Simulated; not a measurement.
# From PBEsol to G0W0: CaHBr (layers cut from the bulk crystal), part 2 of 3

How far does one-shot GW move the PBEsol gap of CaHBr (layers cut from the bulk crystal)?

PBEsol, then G0W0 on it, plane waves, PAW. Known limits of the many-body steps: not at the basis limit; coarse mesh for a sheet; no spin-orbit coupling.

So far: Set-up; Relaxation.

### 3. The PBEsol band structure

Levels along a band path, at the cheap level, show where the edges lie and whether the meshes to come will hold them.

This step: DFT, PBEsol, plane waves, PAW; PAW set soft_1.

The cell differs from the one that the last finished run ended in (c 53.500 → 48.500 Å).

input.yaml

```yaml
crystal:
  lattice:
    - [3.7578415835, 0.0, 0.0]
    - [0.0, 3.7578415835, 0.0]
    - [0.0, 0.0, 48.5]
  atoms:
    - { symbol: Br, position: [0.0, 0.5, 0.3695835134] }
    - { symbol: Ca, position: [0.5, 0.0, 0.3970131459] }
    - { symbol: H, position: [0.5, 0.5, 0.4230615292] }
    - { symbol: H, position: [0.0, 0.0, 0.4230615292] }
    - { symbol: Ca, position: [0.0, 0.5, 0.4491791566] }
    - { symbol: Br, position: [0.5, 0.0, 0.4750535833] }
    - { symbol: Br, position: [0.0, 0.5, 0.5249464167] }
    - { symbol: Ca, position: [0.5, 0.0, 0.5508208434] }
    - { symbol: H, position: [0.5, 0.5, 0.5769384708] }
    - { symbol: H, position: [0.0, 0.0, 0.5769384708] }
    - { symbol: Ca, position: [0.0, 0.5, 0.6029868541] }
    - { symbol: Br, position: [0.5, 0.0, 0.6304164866] }
  periodic: [true, true, false]
kpoints:
  mp_grid: { grid: [6, 6, 1] }
  band_path:
    path: [[0, 0, 0], [0.5, 0, 0], [0.5, 0.5, 0], [0, 0.5, 0], [0, 0, 0]]
    npoints: 10
hamiltonian:
  xc: pbesol
  pseudopotentials: { kind: paw, paw: { folder: soft_1 }, xc_functional: pbe }
scf:
  occupations: { method: fermi_dirac, width: 0.02 }
  n_extra_bands: 8
output:
  eigenvalues: true
  forces: true
  stress: true
  write_density: true
  write_potential: true
  elf: true
  volumetric_format: npy
```

Started as:

```console
> dft run input.yaml --threads 2 --pin off --max-ram 92160MiB --backend cuda --events-out ev --progress --plain --runs-dir out --devices 1 --max-vram 13GiB
```

Numbers of over 12 decimals in the logs are rounded to 6 here.

Output:

```text
[...]
GPUs: using 1 of 1 available (devices: 1).
[...]
GPU FFT provider: cuFFT
GPU libraries: cuBLAS 13.8.2, cuFFT 12.4.0, cuSOLVER 12.3.4
Crystal: 12 atoms, lattice volume = 684.887 Å³
Basis set: ecut = 420 eV, 13363 PW (Γ), exchange–correlation on 54×54×720 points (8 copies of the dense FFT grid, shifted against one another)
Bands: 44, of which v1, the nominal top of the filled ones, is band 36 counted from 1 (35 counted from 0)
Symmetry: 16 space group operations
[...]
k-points: 10 of 36
[...]
GPU buffer pool allocated for 262440 grid points (all kernels)
[...]
SCF iter   1: F=—  HF=-18202.324606 eV  |F-HF|=—  |Δ(HF+E_count)|=         —  Δρ=2.51e-2  dr2=8.47e0  ethr=3.10e-3  ⟨swp⟩=26.9  Hψ=4265  notcnv=0
[...]
SCF iter   9: F=-18199.823600 eV  HF=-18199.823600 eV  |F-HF|=1.13e-8  |Δ(HF+E_count)|=   5.75e-7  Δρ=1.30e-6  dr2=1.19e-8  ethr=1.39e-10  ⟨swp⟩=31.6  Hψ=5421  notcnv=0
SCF 1 converged in 9 iterations: F = -18199.823600 eV  dr2 = 1.19e-8
[...]
NSCF: frozen V_eff on 41 k-points
SCF converged after 9 iterations
Free energy (F): -18199.823600 eV
[...]
Internal energy: -18199.823600 eV  (E = F + TS)
E sigma→0 (E₀):  -18199.823600 eV
Fermi energy:    -4.765801 eV
[...]
--- Forces (eV/Å), atoms counted from 1 ---
  atom   1  Br    -0.00000000     0.00000000    -0.06973730
  atom   2  Ca     0.00000000     0.00000000    -0.06667543
  atom   3  H      0.00000000     0.00000000    -0.00419789
  atom   4  H      0.00000000     0.00000000    -0.00419789
  atom   5  Ca     0.00000000     0.00000000    -0.02986512
  atom   6  Br     0.00000000     0.00000000     0.00688237
  atom   7  Br     0.00000000     0.00000000    -0.00688237
  atom   8  Ca     0.00000000     0.00000000     0.02986512
  atom   9  H      0.00000000     0.00000000     0.00419789
  atom  10  H      0.00000000     0.00000000     0.00419789
  atom  11  Ca     0.00000000     0.00000000     0.06667543
  atom  12  Br     0.00000000     0.00000000     0.06973730
  max |Σ_I F_I| component: 0.00e0 eV/Å
--- 2D stress c σ (N/m, compression-positive) ---
        2.741583       0.000000       0.000000
        0.000000       2.741583       0.000000
        0.000000       0.000000       0.000000
  P = ½ c Tr σ = 2.7416 N/m
--- Band table (eV; the first three rows and the last of 10) ---
  k-point 0: bands = [... 32 lower, -7.4511, -6.8614, -6.8549, -6.8151, -2.8227, -2.7084, -2.0524, -1.9695 (-1.9695°), ... 4 higher]
  k-point 1: bands = [... 32 lower, -7.1495, -6.9536, -6.8248, -6.7369, -2.3998, -2.3029, -2.1447, -1.8063, ... 4 higher]
  k-point 2: bands = [... 32 lower, -7.2427, -7.2325, -6.9474, -6.8766, -2.3024, -2.0286, -1.8746, -1.8234, ... 4 higher]
  k-point 9: bands = [... 32 lower, -7.7231, -7.7231, -7.6829, -7.6829, -2.4696, -2.4696, -1.8768, -1.8768, ... 4 higher]
  ° read free of the cell's end (the report's vacuum.weakly_bound_levels)
```

Wall time 10 s (1 × NVIDIA H100 80GB HBM3 (shared by 6 runs) with 2 threads of AMD EPYC 7R13 (Zen 3), shared host); peak memory 1.2 GiB.

Numbers from this step:

```yaml
filled_bands: 36
gap: 3.914 eV
valence_top_at: k = (0.000, 0.167, 0.000)
conduction_bottom_at: Γ
least_direct_gap: 3.992 eV
cell_height: 48.5 Å
thickness_between_outer_atoms: 12.65 Å
ionisation_potential_top_face: 6.737 eV
electron_affinity_top_face: 2.823 eV
```

The gap is indirect, with the least direct gap 0.08 eV higher.

The electronic bands at the labelled points (eV, zero at the top of the highest nominally filled band):

| point | band 33 | band 34 | band 35 | band 36 | band 37 | band 38 | band 39 | band 40 |
| --- | --- | --- | --- | --- | --- | --- | --- | --- |
| Γ | -0.71 | -0.12 | -0.12 | -0.08 | 3.91 | 4.03 | 4.68 | 4.77 |
| halfway | -0.39 | -0.36 | -0.16 | -0.04 | 4.42 | 4.65 | 4.72 | 4.82 |
| X | -0.65 | -0.65 | -0.27 | -0.27 | 4.60 | 4.60 | 4.88 | 4.88 |
| halfway | -0.75 | -0.75 | -0.61 | -0.61 | 4.74 | 4.74 | 5.14 | 5.14 |
| S | -0.99 | -0.99 | -0.95 | -0.95 | 4.27 | 4.27 | 4.86 | 4.86 |
| halfway | -0.75 | -0.75 | -0.61 | -0.61 | 4.74 | 4.74 | 5.14 | 5.14 |
| Y | -0.65 | -0.65 | -0.27 | -0.27 | 4.60 | 4.60 | 4.88 | 4.88 |
| halfway | -0.39 | -0.36 | -0.16 | -0.04 | 4.42 | 4.65 | 4.72 | 4.82 |
| Γ | -0.71 | -0.12 | -0.12 | -0.08 | 3.91 | 4.03 | 4.68 | 4.77 |

ELF in the ca plane at fractional y = 0.000, with atoms of Ca and H and Br within 0.2 Å of it. It is the smooth field of the valence electrons, not physical close to the nuclei.

Values in units of 1e-1, 6 rows by 16 columns, each cell a mean:
```
0.0 0.0 0.2 0.5 0.5 5.4 9.6 2.6 4.0 2.4 0.3 0.5 1.6 9.1 6.4 2.5
0.0 0.0 0.1 0.3 4.0 3.9 3.5 3.8 8.3 7.5 1.1 1.5 5.4 3.2 2.4 6.9
0.0 0.0 0.0 0.6 7.8 7.5 0.5 5.6 4.1 7.4 2.9 4.3 8.2 3.5 1.7 7.5
0.0 0.0 0.1 0.4 7.3 7.0 0.6 5.2 5.8 7.9 2.5 3.7 8.3 2.9 1.6 7.7
0.0 0.0 0.1 0.3 2.1 3.1 6.1 3.1 7.9 6.3 0.7 0.7 3.0 5.0 3.7 5.8
0.0 0.0 0.2 0.6 0.5 6.7 9.9 2.8 2.1 1.1 0.3 0.6 2.4 9.8 7.2 1.4
```
Columns run along c (16.0 Å, from fractional 0.30 to 0.63 of the cell), rows up along a (3.8 Å). Atoms in or near the plane, at fractional coordinates: Ca at (0.40, 0.50), H at (0.42, 0.00), Br at (0.48, 0.50), Ca at (0.55, 0.50), H at (0.58, 0.00).

Valence density in the ca plane at fractional y = 0.000, with atoms of Ca and H and Br within 0.2 Å of it. It is the smooth field of the valence electrons, not physical close to the nuclei.

Ten steps, logarithmic in the rise over the least value, from '0' (0.0 e/Å³) to '9' (6.0 e/Å³), each cell a mean:
```
11221110111111235643211221100000000000000000
22333311111122233332123333210000000000000000
24555431111246642221234555421000000000000000
35666642101478874111235666542000000000000000
45614653111589985111246505642100000000000000
35645653101589984111246645642000000000000000
34666542101367763211235666531000000000000000
23454321111134433322123454321000000000000000
12222211111111234542112222110000000000000000
11111100111111235753211111100000000000000000
```
Columns run along c (16.0 Å, from fractional 0.45 to 0.78 of the cell), rows up along a (3.8 Å). Atoms in or near the plane, at fractional coordinates: Br at (0.48, 0.50), Ca at (0.55, 0.50), H at (0.58, 0.00), Br at (0.63, 0.50).

### 4. One-shot GW

Now the one-shot GW correction: screening in the RPA, then the self-energy of the levels asked for. This step takes PAW set soft_1 files.

This step: G0W0 on PBEsol, plane waves, PAW; PAW set soft_1.

input.yaml, the sections that differ from step 3:

```yaml
kpoints:
  mp_grid: { grid: [6, 6, 1] }
scf:
  occupations: { method: fixed }
  convergence: { dr2_threshold: 1.0e-10 }
gw:
  n_empty_bands: 814
  ecut_chi: 65.0
  qp_bands: [v4, c4]
  qp_kpoints: band_edges
  screening: { model: contour_deformation }
# crystal, hamiltonian: as in step 3
# output: removed
```

Output:

```text
GPUs: using 1 of 1 available (devices: 1).
[...]
GPU FFT provider: cuFFT
GPU libraries: cuBLAS 13.8.2, cuFFT 12.4.0, cuSOLVER 12.3.4
Crystal: 12 atoms, lattice volume = 684.887 Å³
Basis set: ecut = 420 eV, 13363 PW (Γ)
Bands: 48, of which v1, the nominal top of the filled ones, is band 36 counted from 1 (35 counted from 0)
Symmetry: 16 space group operations
[...]
k-points: 10 of 36
[...]
GPU buffer pool allocated for 262440 grid points (all kernels)
[...]
SCF iter   1: F=—  HF=-18202.326928 eV  |F-HF|=—  |Δ(HF+E_count)|=         —  Δρ=2.51e-2  dr2=8.42e0  ethr=3.10e-3  ⟨swp⟩=9.9  Hψ=2806  notcnv=0  defer=101
[...]
SCF iter  12: F=-18199.823592 eV  HF=-18199.823592 eV  |F-HF|=5.82e-11  |Δ(HF+E_count)|=  7.28e-12  Δρ=3.16e-8  dr2=5.99e-12  ethr=1.00e-12  ⟨swp⟩=1.8  Hψ=1385  notcnv=0
SCF 1 converged in 12 iterations: F = -18199.823592 eV  dr2 = 5.99e-12
[...]
the band table was solved once the SCF had ended and its energy, with any forces and stress, was formed, with the checks that follow a solve (2695 applications of the Hamiltonian). They found nothing against the state; the energy, forces and stress were not computed again (output.eigenvalues in the input reference)
[...]
WARN: eigensolver did not converge (k=0): 2 band(s) unlocked after 6 eigensolves, warm-restarted (20 sweeps on the last) at ethr=1.24e-11 eV (storage-precision floor; scheduled 1.00e-12 eV) (lowest unlocked band 853, counted from 0; max residual 7.19e-4 eV among the unlocked bands, 7.19e-4 eV over every band; other slots of this pass that fall short are told together in one closing line; warning suppressed until the next SCF loop or pass starts)
G₀W₀ screening: q 1/10
[... further progress lines ...]
SCF converged after 12 iterations
Free energy (F): -18199.823592 eV
[...]
Internal energy: -18199.823592 eV  (E = F + TS)
E sigma→0 (E₀):  -18199.823592 eV
Fermi energy:    -6.736880 eV
[...]
--- Band table (eV; the first three rows and the last of 10) ---
  k-point 0: bands = [... 32 lower, -7.4510, -6.8613, -6.8548, -6.8150, -2.8227, -2.7083, -2.0524, -1.9695 (-1.9695°), ... 8 higher]
  k-point 1: bands = [... 32 lower, -7.1494, -6.9535, -6.8247, -6.7369, -2.3998, -2.3028, -2.1447, -1.8062, ... 8 higher]
  k-point 2: bands = [... 32 lower, -7.2427, -7.2325, -6.9473, -6.8766, -2.3023, -2.0286, -1.8746, -1.8234, ... 8 higher]
  k-point 9: bands = [... 32 lower, -7.7230, -7.7230, -7.6829, -7.6829, -2.4695, -2.4695, -1.8767, -1.8767, ... 8 higher]
  ° read free of the cell's end (the report's vacuum.weakly_bound_levels)
--- G₀W₀: contour deformation, 6 samples at zero and on the imaginary axis and 1 off it, 36 q-points, 814 empty bands' worth ---
  eigenvalues of the whole cell's RPA ε∞ on this k-mesh (on a slab, of 1 + 4πα/V) = 1.2376, 1.9417, 1.9417; static W/v taken at q = 0 is 0.625428
  band pass: the eigensolver left bands unlocked in 1 slot; of largest residual, k=0: 1 band unlocked, the lowest band 854 (counted from 1), max residual 7.19e-4 eV over all its bands; `*` marks the rows of those k-points, and any row can be off: every row's sums read bands of every k-point
  gw.qp_kpoints: band_edges: 10 of 10 stored k-points solved, in 2 passes; an edge of the gap read off the rows below is read off those points alone
    ik  band        ε_KS         Σx   Σc(E_QP)       V_xc       Z   E_QP_lin       E_QP  E_QP is
     0    33     -7.4510   -19.9249     2.3602   -16.4861  0.7963    -8.5442    -8.5294  root *
     0    34     -6.8613   -14.4556     1.7361   -11.6703  0.7880    -7.9239    -7.9105  root *
     0    35     -6.8548   -14.4716     1.7420   -11.6787  0.7880    -7.9192    -7.9057  root *
     0    36     -6.8150   -18.4181     2.2155   -15.0609  0.7940    -7.9739    -7.9568  root *
     0    37     -2.8227    -6.6312    -4.0378   -12.2375  0.8146    -1.2237    -1.2543  root *
     0    38     -2.7083    -6.7245    -4.1340   -12.4923  0.8121    -1.0398    -1.0745  root *
     0    39     -2.0524    -6.3909    -4.0994   -11.9431  0.8122    -0.5702    -0.5997  root *
     0    40     -1.9695    -6.5136    -3.6401   -11.3310  0.8275    -0.7761    -0.7922  root *
     1    33     -7.1494   -18.0029     2.2676   -14.5169  0.7902    -8.3888    -8.3677  root
     1    34     -6.9535   -16.2336     2.0530   -13.0394  0.7886    -8.1117    -8.0946  root
     1    35     -6.8247   -15.4408     1.9055   -12.4382  0.7890    -7.9367    -7.9218  root
     1    36     -6.7369   -17.4072     2.0789   -14.2231  0.7922    -7.8574    -7.8421  root
     1    37     -2.3998    -6.7499    -4.1457   -12.4842  0.8117    -0.7778    -0.8112  root
     1    38     -2.3028    -7.0053    -4.2034   -12.8753  0.8091    -0.5978    -0.6362  root
     1    39     -2.1447    -6.8097    -4.2089   -12.6505  0.8081    -0.4744    -0.5127  root
     1    40     -1.8062    -7.0211    -4.2866   -13.0158  0.8068    -0.0551    -0.0981  root
     2    33     -7.2427   -15.9028     2.1894   -12.5017  0.7846    -8.4751    -8.4543  root
     2    34     -7.2325   -16.9615     2.2473   -13.4784  0.7857    -8.4909    -8.4682  root
     2    35     -6.9473   -17.6842     2.2175   -14.2820  0.7905    -8.1510    -8.1320  root
     2    36     -6.8766   -17.3427     2.1337   -14.0979  0.7909    -8.0034    -7.9877  root
     2    37     -2.3023    -6.6946    -4.2413   -12.5733  0.8087    -0.6271    -0.6649  root
     2    38     -2.0286    -6.6390    -4.2351   -12.5631  0.8072    -0.2964    -0.3395  root
     2    39     -1.8746    -7.2805    -4.3316   -13.2938  0.8064    -0.1523    -0.1929  root
     2    40     -1.8234    -6.6851    -4.3234   -12.7065  0.8060    -0.0809    -0.1254  root
     3    33     -7.3881   -16.8754     2.2906   -13.3448  0.7842    -8.6513    -8.6280  root
     3    34     -7.3881   -16.8754     2.2906   -13.3448  0.7842    -8.6513    -8.6280  root
     3    35     -7.0028   -17.5709     2.2072   -14.2048  0.7899    -8.1797    -8.1617  root
     3    36     -7.0028   -17.5709     2.2072   -14.2048  0.7899    -8.1797    -8.1617  root
     3    37     -2.1410    -6.3946    -4.2969   -12.3523  0.8080    -0.4391    -0.4802  root
     3    38     -2.1410    -6.3946    -4.2969   -12.3523  0.8080    -0.4391    -0.4802  root
     3    39     -1.8595    -7.0487    -4.4030   -13.1932  0.8038    -0.0715    -0.1181  root
     3    40     -1.8595    -7.0487    -4.4030   -13.1932  0.8038    -0.0715    -0.1181  root
     4    33     -7.0310   -18.3560     2.2700   -14.8910  0.7915    -8.2458    -8.2261  root
     4    34     -6.9507   -15.2386     1.9774   -12.1280  0.7864    -8.1005    -8.0838  root
     4    35     -6.8846   -15.5569     1.9696   -12.4722  0.7878    -8.0155    -7.9998  root
     4    36     -6.8842   -18.5578     2.2561   -15.1534  0.7922    -8.0500    -8.0324  root
     4    37     -2.1288    -6.8816    -4.2216   -12.7342  0.8079    -0.4598    -0.4978  root
     4    38     -1.8955    -7.1604    -4.3112   -13.2227  0.8050    -0.0989    -0.1443  root
     4    39     -1.8639    -7.3510    -4.3687   -13.4770  0.8037    -0.0605    -0.1066  root
     4    40     -1.7907    -7.4732    -4.4076   -13.6706  0.8021     0.0482    -0.0009  root
     5    33     -7.2492   -16.7707     2.2389   -13.3082  0.7847    -8.4949    -8.4728  root
     5    34     -7.2475   -15.9647     2.1911   -12.5855  0.7843    -8.4553    -8.4355  root
     5    35     -7.0726   -17.2208     2.2029   -13.8741  0.7884    -8.2339    -8.2163  root
     5    36     -7.0568   -17.6820     2.2286   -14.2716  0.7890    -8.2579    -8.2385  root
     5    37     -2.0919    -6.8610    -4.2754   -12.7732  0.8067    -0.4162    -0.4551  root
     5    38     -1.8908    -6.8208    -4.3297   -12.8337  0.8057    -0.1651    -0.2075  root
     5    39     -1.7132    -6.9770    -4.3164   -13.0091  0.8053     0.0475     0.0026  root
     5    40     -1.6275    -6.4531    -4.3112   -12.4868  0.8056     0.1430     0.0949  root
[...]
8    37     -2.1617    -6.4810    -4.0996   -11.9841  0.8123    -0.7318    -0.7581  root
     8    38     -2.1617    -6.4810    -4.0996   -11.9841  0.8123    -0.7318    -0.7581  root
     8    39     -1.7080    -6.9910    -4.1516   -12.6568  0.8061    -0.1596    -0.1937  root
     8    40     -1.7080    -6.9910    -4.1516   -12.6568  0.8061    -0.1596    -0.1937  root
     9    33     -7.7230   -15.6712     2.4940   -11.8959  0.7754    -9.0302    -9.0043  root
     9    34     -7.7230   -15.6712     2.4940   -11.8959  0.7754    -9.0302    -9.0043  root
     9    35     -7.6829   -15.7082     2.4537   -11.9940  0.7763    -8.9680    -8.9433  root
     9    36     -7.6829   -15.7082     2.4537   -11.9940  0.7763    -8.9680    -8.9433  root
     9    37     -2.4695    -6.2407    -3.9170   -11.4080  0.8180    -1.2003    -1.2192  root
     9    38     -2.4695    -6.2407    -3.9170   -11.4080  0.8180    -1.2003    -1.2192  root
     9    39     -1.8767    -6.9287    -3.9755   -12.2791  0.8103    -0.4757    -0.5019  root
     9    40     -1.8767    -6.9287    -3.9755   -12.2791  0.8103    -0.4757    -0.5019  root
```

Wall time 75 s (1 × NVIDIA H100 80GB HBM3 (shared by 6 runs) with 2 threads); peak memory 4.2 GiB; 2.1 min of CPU time.

Numbers from this step:

| Item | Value |
| --- | --- |
| bands summed | 850 |
| plane waves in the screening matrix | 875 |
| q-points in the mesh | 36 |
| G0W0 gap on the mesh | 6.588 eV |
| k of the valence top | 0, 0.1667, 0 |
| k of the conduction bottom | 0, 0, 0 |
| starting gap on the mesh | 3.914 eV |
| Z at the valence top | 0.7922 |
| Z at the conduction bottom | 0.8146 |
| least direct G0W0 gap on the computed points | 6.651 eV |

The gap on the mesh goes from 3.91 eV to 6.59 eV, a correction of +2.67 eV. Between the two edge states, bare exchange in place of the xc potential would open the gap by 8.79 eV, and correlation takes back 6.12 eV.

Limits: finite bands, cutoff and mesh; coarse mesh for a sheet; no spin-orbit coupling. v1 is the top filled band, c1 the lowest empty one. The levels before and after the correction (eV, zero at the valence-band top of each column):

|  | conduction bottom | valence top |
| --- | --- | --- |
| Kohn-Sham | 3.91 | 0.00 |
| G0W0 | 6.59 | 0.00 |

|  | level | occupation | energy (eV) |
| --- | --- | --- | --- |
| Kohn-Sham | Γ v3 | 2 | -0.124 |
| Kohn-Sham | Γ v2 | 2 | -0.118 |
| Kohn-Sham | Γ v1 | 2 | -0.078 |
| Kohn-Sham | Γ c1 | 0 | 3.914 |
| Kohn-Sham | Γ c2 | 0 | 4.029 |
| Kohn-Sham | Γ c3 | 0 | 4.684 |
| Kohn-Sham | (0 0.167 0) v3 | 2 | -0.217 |
| Kohn-Sham | (0 0.167 0) v2 | 2 | -0.088 |
| Kohn-Sham | (0 0.167 0) v1 | 2 | 0.000 |
| Kohn-Sham | (0 0.167 0) c1 | 0 | 4.337 |
| Kohn-Sham | (0 0.167 0) c2 | 0 | 4.434 |
| Kohn-Sham | (0 0.167 0) c3 | 0 | 4.592 |
| G0W0 | Γ v3 | 2 | -0.068 |
| G0W0 | Γ v2 | 2 | -0.064 |
| G0W0 | Γ v1 | 2 | -0.115 |
| G0W0 | Γ c1 | 0 | 6.588 |
| G0W0 | Γ c2 | 0 | 6.768 |
| G0W0 | Γ c3 | 0 | 7.242 |
| G0W0 | (0 0.167 0) v3 | 2 | -0.253 |
| G0W0 | (0 0.167 0) v2 | 2 | -0.080 |
| G0W0 | (0 0.167 0) v1 | 2 | 0.000 |
| G0W0 | (0 0.167 0) c1 | 0 | 7.031 |
| G0W0 | (0 0.167 0) c2 | 0 | 7.206 |
| G0W0 | (0 0.167 0) c3 | 0 | 7.329 |

The parts of the quasiparticle energy at the two band edges (eV; QP = start + Σx + Σc − Vxc):

| run | edge | start | Σx | Σc | Vxc | Z | QP |
| --- | --- | --- | --- | --- | --- | --- | --- |
| G0W0 | valence top | -6.74 | -17.41 | 2.08 | -14.22 | 0.79 | -7.84 |
| G0W0 | conduction bottom | -2.82 | -6.63 | -4.04 | -12.24 | 0.81 | -1.25 |

[end of part 2 of 3]

[Paths, hosts, dates, memory and timing lines, banners, echoed tables and standing remarks are left out of the program output.]

[Logs are printed without paths, hosts, clocks, repeated set-up lines and the standing remarks that a program may print on its own settings, such as how far it seeks lower states.]

[Runs of the session that timed out or met a known fault of the program may be left out.]

[Cells called generated may have been cut or substituted from an entry of the Crystallography Open Database or the Materials Project.]

[Hosts, paths, dates, database ids (printed as entryN), source tags and the programs' standing remarks are cut or masked in the printed files.]
